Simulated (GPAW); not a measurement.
# Bands by layer and vacuum level of monolayer CaHI, part 5 of 5

How far below the vacuum do the levels of monolayer CaHI lie, and where along the normal do they sit? Spin–orbit coupling is left out of the bands unless a step names it.

GPAW 26.7.0; DFT, PBEsol, PAW datasets of GPAW, plane waves, scalar-relativistic (the session's first sound run).

So far, gap on the k-mesh (eV): step 2 (the crystal that the slab is cut from) 3.23.

### Step 6. With LDA

This step: DFT, LDA, PAW datasets of GPAW, plane waves, scalar-relativistic (GPAW 26.7.0).

System of this step: CaHI. The cell holds 6 atoms: 2 I, 2 Ca and 2 H. Its edges and angles: a = 3.965 Å, b = 3.965 Å, c = 20.812 Å, α = 90.0°, β = 90.0°, γ = 90.0°. It derives from CaHI. How the cell was made: sheets cut from a layered crystal; 1 sheet. Regions: L1, 1 atom (1 I); L2, 1 atom (1 Ca); L3, 2 atoms (2 H); rest, 2 atoms (1 Ca and 1 I). Vacuum lies along c.

The run is repeated with LDA on the same cell, to see how much the levels hang on the functional.

Input file run.py:

```python
import json
import numpy as np
from ase import Atoms
from ase.parallel import paropen
from gpaw import GPAW, PW, FermiDirac, Mixer, MixerDif, setup_paths

atoms = Atoms(['I', 'Ca', 'H', 'H', 'Ca', 'I'],
              cell=[[3.964911, 0.0, 0.0], [-0.0, 3.964911, 0.0], [0.0, 0.0, 20.81165]],
              scaled_positions=[[0.5, 0.0, 0.632995], [0.0, 0.5, 0.55759], [0.5, 0.5, 0.5], [0.0, 0.0, 0.5], [0.5, 0.0, 0.44241], [0.0, 0.5, 0.367005]],
              pbc=(True, True, True))
params = dict(mode=PW(500),
              xc='LDA',
              kpts={'size': (8, 8, 1), 'gamma': True},
              occupations=FermiDirac(0.02),
              nbands=-9,
              maxiter=200,
              txt='gs.txt',
              mixer=Mixer(0.05, 8, 80))
atoms.calc = calc = GPAW(**params)
atoms.get_potential_energy()
ef = calc.get_fermi_level()
nk, ns = len(calc.get_ibz_k_points()), calc.get_number_of_spins()
out = dict(free=atoms.get_potential_energy(force_consistent=True), ef=ef, nel=calc.get_number_of_electrons(), cell=atoms.cell[:], frac=atoms.get_scaled_positions(wrap=False),
           eig=[[calc.get_eigenvalues(k, s) for k in range(nk)] for s in range(ns)], forces=atoms.get_forces(apply_constraint=False))
out['v'] = calc.get_electrostatic_potential().mean(axis=(0, 1))
kpts = [[0.5, 0.5, 0.0], [0.475, 0.475, 0.0], [0.45, 0.45, 0.0], [0.425, 0.425, 0.0], ..., [0.5, 0.464286, 0.0]]  # list cut here
bands = calc.fixed_density(kpts=kpts, symmetry='off', txt='bands.txt', convergence={'bands': -2})
out['band_e'] = [[bands.get_eigenvalues(k, s) for k in range(len(kpts))] for s in range(ns)]
bands.write('bands.gpw', mode='all')
with paropen('out.json', 'w') as f:
    json.dump(out, f, default=lambda a: a.tolist())
```

Launch:

```sh
$ OMP_NUM_THREADS=1 mpirun -n 4 gpaw python run.py > run.log
```

The program printed:

```text
__  _  _
 | _ |_)|_||  |
 |__||  | ||/\| - 26.7.0

units:  Angstrom and eV
cores:  4
OpenMP: True

Versions:

Paths:

Git-hashes:

OMP_NUM_THREADS: 1

Environment variables:
  GPAW_CPUPY:          False
  GPAW_DEBUG:          False
  GPAW_MPI_BACKEND:    cgpaw
  GPAW_MPI_OPTIONS:    None
  GPAW_NO_C_EXTENSION: False
  GPAW_NO_GPU_MPI:     False
  GPAW_TRACE:          False
  GPAW_USE_GPUS:       False

Input parameters:
  mode=PW(ecut=500.0),
  kpts=MonkhorstPack(size=(8, 8, 1), gamma=True),
  maxiter=200,
  mixer=Pulay(name='pulay', nmaxold=8, beta=0.05, weight=80, sigma=0.015, g_ss=None),
  nbands=-9,
  occupations=Occupations(name='fermi-dirac', width=0.02, fixmagmom=False),
  xc=XC(name='LDA')

Diagonalizing LCAO Hamiltonian
Converting LCAO to pw mode
   .---------.
  /|         |
 * |         |
 | |         |
 | |         |
 | |         |
 | |         |
 | |         |
 | |         |
 | |         |
 | |         |
 | |         |
 | |  I      |
 |Ca         |
 | |   H     |
 H |         |
 | |  Ca     |
 |I|         |
 | |         |
 | |         |
 | |         |
 | |         |
 | |         |
 | |         |
 | |         |
 | |         |
 | .---------.
 |/         /
 *---------*

Atoms  # Å, Bohr magnetons
|   | symbol |        x |        y |         z |    initial magnetic moments |
|---|--------|----------|----------|-----------|-----------------------------|
| 0 |      I | 1.982455 | 0.000000 | 13.173670 | ( 0.0000,  0.0000,  0.0000) |
| 1 |     Ca | 0.000000 | 1.982455 | 11.604368 | ( 0.0000,  0.0000,  0.0000) |
| 2 |      H | 1.982455 | 1.982455 | 10.405825 | ( 0.0000,  0.0000,  0.0000) |
| 3 |      H | 0.000000 | 0.000000 | 10.405825 | ( 0.0000,  0.0000,  0.0000) |
| 4 |     Ca | 1.982455 | 0.000000 |  9.207282 | ( 0.0000,  0.0000,  0.0000) |
| 5 |      I | 0.000000 | 1.982455 |  7.637980 | ( 0.0000,  0.0000,  0.0000) |

Unit cell  # Å
| periodic |         x |        y |         z |   lengths |    angles |
|----------|-----------|----------|-----------|-----------|-----------|
|      yes |  3.964911 | 0.000000 |  0.000000 |  3.964911 | 90.000000 |
|      yes | -0.000000 | 3.964911 |  0.000000 |  3.964911 | 90.000000 |
|      yes |  0.000000 | 0.000000 | 20.811650 | 20.811650 | 90.000000 |

Number of symmetries: 8
Symmetry operations  # r_c * U_cc + t_c -> r_c
|   | kind |            matrix            |
|---|------|------------------------------|
| 0 |  E   |  1, 0, 0,  0, 1, 0,  0, 0, 1 |
| 1 |  σ   |  1, 0, 0,  0,-1, 0,  0, 0, 1 |
| 2 |  C2  |  0, 1, 0,  1, 0, 0,  0, 0,-1 |
| 3 |  S4  |  0, 1, 0, -1, 0, 0,  0, 0,-1 |
| 4 |  S4  |  0,-1, 0,  1, 0, 0,  0, 0,-1 |
| 5 |  C2  |  0,-1, 0, -1, 0, 0,  0, 0,-1 |
| 6 |  σ   | -1, 0, 0,  0, 1, 0,  0, 0, 1 |
| 7 |  C2  | -1, 0, 0,  0,-1, 0,  0, 0, 1 |

BZ-sampling:
  Number of BZ points: 64
  Number of IBZ points: 15

  Monkhorst-Pack size: [8, 8, 1]
  Monkhorst-Pack shift: [0.0625, 0.0625, 0.0]

K-points  # in reciprocal-cell coordinates
|     |                                coordinates |     weight |
|-----|--------------------------------------------|------------|
|   0 | (  0.00000000,   0.00000000,   0.00000000) | 0.01562500 |
|   1 | (  0.12500000,   0.00000000,   0.00000000) | 0.06250000 |
|   2 | (  0.12500000,   0.12500000,   0.00000000) | 0.06250000 |
|   3 | (  0.25000000,   0.00000000,   0.00000000) | 0.06250000 |
|   4 | (  0.25000000,   0.12500000,   0.00000000) | 0.12500000 |
|   5 | (  0.25000000,   0.25000000,   0.00000000) | 0.06250000 |
|   6 | (  0.37500000,   0.00000000,   0.00000000) | 0.06250000 |
|   7 | (  0.37500000,   0.12500000,   0.00000000) | 0.12500000 |
|   8 | (  0.37500000,   0.25000000,   0.00000000) | 0.12500000 |
|   9 | (  0.37500000,   0.37500000,   0.00000000) | 0.06250000 |
| ... |                                            |            |
|  14 | (  0.50000000,   0.50000000,   0.00000000) | 0.01562500 |

Plane wave coefficients: 8346
Cutoff: 500.0 eV

Spin-components: 1 (collinear spins)
Bands:           27
Projectors:      26
Spin-degeneracy: 2
Datatype:        complex128

  Storage: CPU
  Wave functions: 53_725_680 bytes (13_431_420 per core)
  Projectors: 55_715_520 bytes (13_928_880 per core)

Parallelization:
  kpt:    4
  domain: 1
  band:   1

Density:
  Valence electrons: 36.0
  Components: 1
  Grid points: [ 21  21 108]
  Charge: 0.0  # |e|

Potential:
  Grid points: [ 21  21 108]

species:
  I:
    name:    Iodine
    Z:       53.0
    valence: 7
    core:    46
    charge:  0.0  # [|e|]
    file:    I.LDA.gz
    compensation charges:
      type: gauss
      rc: 0.37  # [Å]
      lmax: 2
    cutoffs:
      filter: 2.06  # [Å]
      core: 2.90  # [Å]
    projectors
    | kind |    occ | energy [eV] | rcut [Å] |
    |------|--------|-------------|----------|
    |   5s |  2.000 |     -17.626 |    1.164 |
    |   5p |  5.000 |      -7.241 |    1.164 |
    |    s |        |       9.585 |    1.164 |
    |    p |        |      19.970 |    1.164 |
    |    d |        |       0.000 |    1.164 |

    Using partial waves for I as LCAO basis

  Ca:
    name:    Calcium
    Z:       20.0
    valence: 10
    core:    10
    charge:  0.0  # [|e|]
    file:    Ca.LDA.gz
    compensation charges:
      type: gauss
      rc: 0.37  # [Å]
      lmax: 2
    cutoffs:
      filter: 2.10  # [Å]
      core: 1.17  # [Å]
    projectors
    | kind |    occ | energy [eV] | rcut [Å] |
    |------|--------|-------------|----------|
    |   3s |  2.000 |     -46.826 |    1.175 |
    |   4s |  2.000 |      -3.864 |    1.175 |
    |   3p |  6.000 |     -27.986 |    1.154 |
    |    p |        |      -0.774 |    1.154 |
    |    d |        |       0.000 |    0.937 |

    Using partial waves for Ca as LCAO basis

  H:
    name:    Hydrogen
    Z:       1.0
    valence: 1
    core:    0
    charge:  0.0  # [|e|]
    file:    H.LDA.gz
    compensation charges:
      type: gauss
      rc: 0.15  # [Å]
      lmax: 2
    cutoffs:
      filter: 0.85  # [Å]
      core: 0.53  # [Å]
    projectors
    | kind |    occ | energy [eV] | rcut [Å] |
    |------|--------|-------------|----------|
    |   1s |  1.000 |      -6.353 |    0.476 |
    |    s |        |      20.858 |    0.476 |
    |    p |        |       0.000 |    0.476 |

    Using partial waves for H as LCAO basis

Reference energy: -423724.054083  # eV

eigensolver:
  PPCG
  Converge bands: occupied
  niter=2

density mixing:
  Pulay-Mixer
  Linear mixing parameters: 0.05
  Old densities: 8
  Fourier metric: weight=80, sigma=0.015

occupation numbers:
  Fermi-Dirac:
    width: 0.0200  # eV

poisson solver:
  ecut: 4000.0  # eV

xc functional:
  name: None

Initialization done in: 2.392 s

convergence criteria:
- Maximum [total energy] change in last 3 cyles: 0.0005 eV / valence electron
- Maximum integral of absolute [dens]ity change: 0.0001 electrons / valence electron
- Maximum integral of absolute [eigenst]ate change: 4e-08 eV^2 / valence electron
maximum number of iterations: 200

SCF iterations
|iter     |     time |      energy | eigst |  dens |
|---------|----------|-------------|-------|-------|
|iter:   1|       0s |  -23.676108 | +0.19 |       |
|iter:   2|       2s |  -23.641919 | -0.93 | -1.16 |
|iter:   3|       3s |  -22.835073 | -1.62 | -1.22 |
|iter:   4|       5s |  -22.774326 | -2.80 | -1.37 |
|iter:   5|       6s |  -22.601183 | -1.98 | -1.40 |
|iter:   6|       8s |  -22.600496 | -3.35 | -1.94 |
|iter:   7|       9s |  -22.599328c| -3.35 | -2.00 |
|iter:   8|      11s |  -22.598975c| -4.57 | -2.60 |
|iter:   9|      13s |  -22.598818c| -4.55 | -2.53 |
|iter:  10|      14s |  -22.598743c| -5.07 | -3.07 |
|iter:  11|      16s |  -22.598726c| -6.06 | -3.42 |
|iter:  12|      17s |  -22.598720c| -6.58 | -3.66 |
|iter:  13|      18s |  -22.598720c| -7.77c| -4.11c|

Converged in 13 steps
SCF loop duration: 19.642 s (1.511 s/step)
Energy contributions relative to reference atoms: (reference = -423724.054083)

Energy contributions:
  Kinetic:          22.551195
  Coulomb:         -18.656855
  Zero:             -1.241077
  External:          0.000000
  Xc:              -25.251983
  Entropy:          -0.000000
  Spinorbit:         0.000000
  ----------------------------
  Free energy:     -22.598720
  Extrapolated:    -22.598720

dipole moment: (-34.590662, -34.590662, 0.000189)  # |e|*Ang

Fermi level: -0.598
Eigenvalues  # (at kpt = [0.000, 0.000, 0.000])
| band index |      eig [eV] | occ [0-2] |
|------------|---------------|-----------|
|          0 |       -41.401 |     2.000 |
|        ... |               |           |
|         10 |        -6.485 |     2.000 |
|         11 |        -4.438 |     2.000 |
|         12 |        -3.344 |     2.000 |
|         13 |        -2.942 |     2.000 |
|         14 |        -2.883 |     2.000 |
|         15 |        -2.883 |     2.000 |
|         16 |        -2.857 |     2.000 |
|         17 |        -2.857 |     2.000 |
|         18 |         1.018 |     0.000 |
|         19 |         1.575 |     0.000 |
|         20 |         2.069 |     0.000 |
|         21 |         2.127 |     0.000 |
|         22 |         2.127 |     0.000 |
|         23 |         2.283 |     0.000 |
|         24 |         3.322 |     0.000 |
|         25 |         3.635 |     0.000 |
|         26 |         4.004 |     0.000 |

Gap: 3.729 eV
Transition (v -> c):
  (s=0, k=10, n=17, [0.50, 0.00, 0.00]) -> (s=0, k=0, n=18, [0.00, 0.00, 0.00])
Direct/indirect transitions are different
Direct gap: 3.875 eV
Transition at: (s=0, k=0, n=17, [0.00, 0.00, 0.00])

Forces  # eV/Ang
|       x |       y |        z |
|---------|---------|----------|
| 0.00000 | 0.00000 | -0.17744 |  # I    0
| 0.00000 | 0.00000 |  0.01383 |  # Ca   1
| 0.00000 | 0.00000 |  0.00000 |  # H    2
| 0.00000 | 0.00000 |  0.00000 |  # H    3
| 0.00000 | 0.00000 | -0.01383 |  # Ca   4
| 0.00000 | 0.00000 |  0.17744 |  # I    5

Force computation time: 0.238  # s

timing:  # [seconds]
  Total:  440.843  # ━━━━━━━━━━━━━━━━━━━━━━━━━━━━━━━━━━━━━━━━━━━━━━━━━━━━━━━━
  Init:     1.914  #
  SCF:     19.642  # ━━╸
  Forces:   0.238  #

Max RSS: 368.844  # MiB
```

Run time: 7.4 min. Hardware: 4 MPI ranks of Intel Xeon 6975P-C (Granite Rapids), shared host.

Numbers from this step:

| Item | Value |
| --- | --- |
| free energy | -22.60 eV |
| Fermi energy | -0.5983 eV |
| gap on the k-mesh | 3.729 eV |
| ionisation potential, upper face | 6.683 eV |
| upper vacuum level less the lowest empty level (Kohn–Sham affinity) | 2.953 eV |
| ionisation potential, lower face | 6.683 eV |

A(k,E), total over k along the path and E. Zero: valence-band maximum.

Ten even steps from '0' (0.0 eV⁻¹) to '9' (8.9 eV⁻¹), each cell a mean:
```
111245311232224433433320000001
321001233445653111123432223433
000233344443234333332234641000
333221111222222322222110013333
000000000000000000000000000000
000000000000000000000000000000
000000000000000000000000000000
000000000000000000000000000000
000000000000000000000000000000
000000000000000000000000000000
000000000000000000000000000000
000011223469997656544443000000
122222214652223112222235533331
654333686200001322110000243345
012576310121112132223334434410
777410000000000001100000002578
000012100000000000022133331000
000000022000000011112110000000
000000000112121100000000000000
000000000000000000000000000000
000000000000000000000000000000
000000000000000000000000000000
```
Columns: k along the path (Å⁻¹) from 0 to 2.71; rows upwards: E (eV) from -5.59 to 5.72.

Peaks of A(k,E) at the labelled points: for each region the eleven nearest the zero at most, each over 6 % of that point's highest, and the highest may be left out; weight and spread sum the levels within three half widths or 0.3 eV, so near peaks share levels. Peaks of the spectral function, the first 40 of 62 rows:

```tsv
point	weight on	E (eV)	A (1/eV)	weight near the peak	rms spread of levels (eV)
M	total	-2.25	16.72	4	0.039
M	total	-2.19	16.77	4	0.039
M	total	-1.21	13.52	4	0.102
M	total	-1.01	13.44	4	0.102
M	total	3.77	12.63	2	0
M	total	5.23	12.32	2	0
M	top	-2.25	7.716	1.891	0.039
M	top	-2.19	8.059	1.891	0.039
M	top	-1.21	1.659	1.111	0.079
M	top	-1.01	5.829	1.111	0.079
M	top	3.77	4.318	0.684	0
M	top	5.23	4.613	0.748	0
M	middle	-2.25	1.288	0.217	0.025
M	middle	-1.21	10.2	1.778	0.063
M	middle	-1.01	1.778	1.778	0.063
M	middle	3.77	3.995	0.633	0
M	middle	5.23	3.098	0.503	0
Γ	total	-3.77	6.274	1	0
Γ	total	-1.73	6.419	1	0
Γ	total	-0.63	6.694	1	0
Γ	total	-0.17	25.93	5	0.031
Γ	total	3.73	6.437	1	0
Γ	total	4.29	6.533	1	0
Γ	total	4.83	16.28	4	0.079
Γ	total	4.99	7.988	4	0.079
Γ	total	5.61	6.5	1	0
Γ	top	-3.77	1.179	0.187	0
Γ	top	-1.73	2.97	0.464	0
Γ	top	-0.63	0.866	0.108	0
Γ	top	-0.17	12.53	2.364	0.029
Γ	top	3.73	2.568	0.4	0
Γ	top	4.29	2.147	0.329	0
Γ	top	4.79	4.187	1.26	0.094
Γ	top	4.99	3.327	1.26	0.094
Γ	top	5.61	2.178	0.335	0
Γ	middle	-3.77	3.916	0.625	0
Γ	middle	-0.63	4.962	0.784	0
Γ	middle	-0.23	1.648	0.273	0.025
Γ	middle	3.73	1.3	0.199	0
Γ	middle	4.29	2.215	0.339	0
```

From the valence-band maximum. Table of planar mean, electrostatic potential by z:

```tsv
z (Å)	planar mean, electrostatic potential (eV)
0.0	6.68
0.5	6.68
1.0	6.68
1.5	6.68
2.0	6.68
2.5	6.68
3.0	6.68
3.5	6.68
4.0	6.68
4.5	6.68
5.0	6.66
5.5	6.59
6.0	6.27
6.5	4.87
7.0	-0.522
7.5	-11.3
8.0	-8.14
8.5	-2.20
9.0	-5.87
9.5	-4.26
10.0	0.834
10.5	0.374
11.0	-0.309
11.5	-6.37
12.0	-3.91
12.5	-3.22
13.0	-11.4
13.5	-7.47
14.0	2.31
14.5	5.64
15.0	6.45
15.5	6.63
16.0	6.67
16.5	6.68
17.0	6.68
17.5	6.68
18.0	6.68
18.5	6.68
19.0	6.68
19.5	6.68
20.0	6.68
20.5	6.68
```

Levels are drawn here with a half width of 0.05 eV, so heights of A(k,E) don't compare between steps with other widths.

Side by side:

```tsv
quantity	this run	base run	difference
ionisation potential, upper face (eV)	6.6828	6.5025	0.180
upper vacuum level less the lowest empty level (Kohn–Sham affinity) (eV)	2.9533	2.7085	0.245
gap on the k-mesh (eV)	3.7295	3.7940	-0.0645
```

The two runs differ clearly in the upper vacuum level less the lowest empty level (Kohn–Sham affinity): 2.95 eV against 2.71 eV.

### Step 7. Summary of results

- ionisation potential: 6.50 eV
- electron affinity (Kohn–Sham): 2.71 eV

**Reading.** The valence top of monolayer CaHI lies 6.50 eV below the vacuum and the lowest empty level 2.71 eV. The gap on the path is indirect, from a point between Γ and X to Γ. The scalar-relativistic gap is 0.56 eV wider than in the crystal as given, the usual direction, since the bands that disperse along the stacking narrow in few sheets; relaxation of the sheet may add to it. With LDA, the ionisation potential moves from 6.50 to 6.68 eV. Spin–orbit coupling is left out, which matters for the heavy atoms here. The affinity uses the Kohn–Sham gap, which is too small, so the true affinity is lower and the true ionisation potential usually higher.

[Logs are printed without paths, hosts, clocks, repeated set-up lines and the standing remarks that a program may print on its own settings, such as how far it seeks lower states.]

[Hosts, paths, dates, database ids (printed as entryN), source tags and the programs' standing remarks are cut or masked in the printed files.]

[Maps of the electrostatic potential energy from the unnamed code leave out the sawtooth potential of an applied field or a dipole correction, so their vacuum need not be flat; work functions include it.]
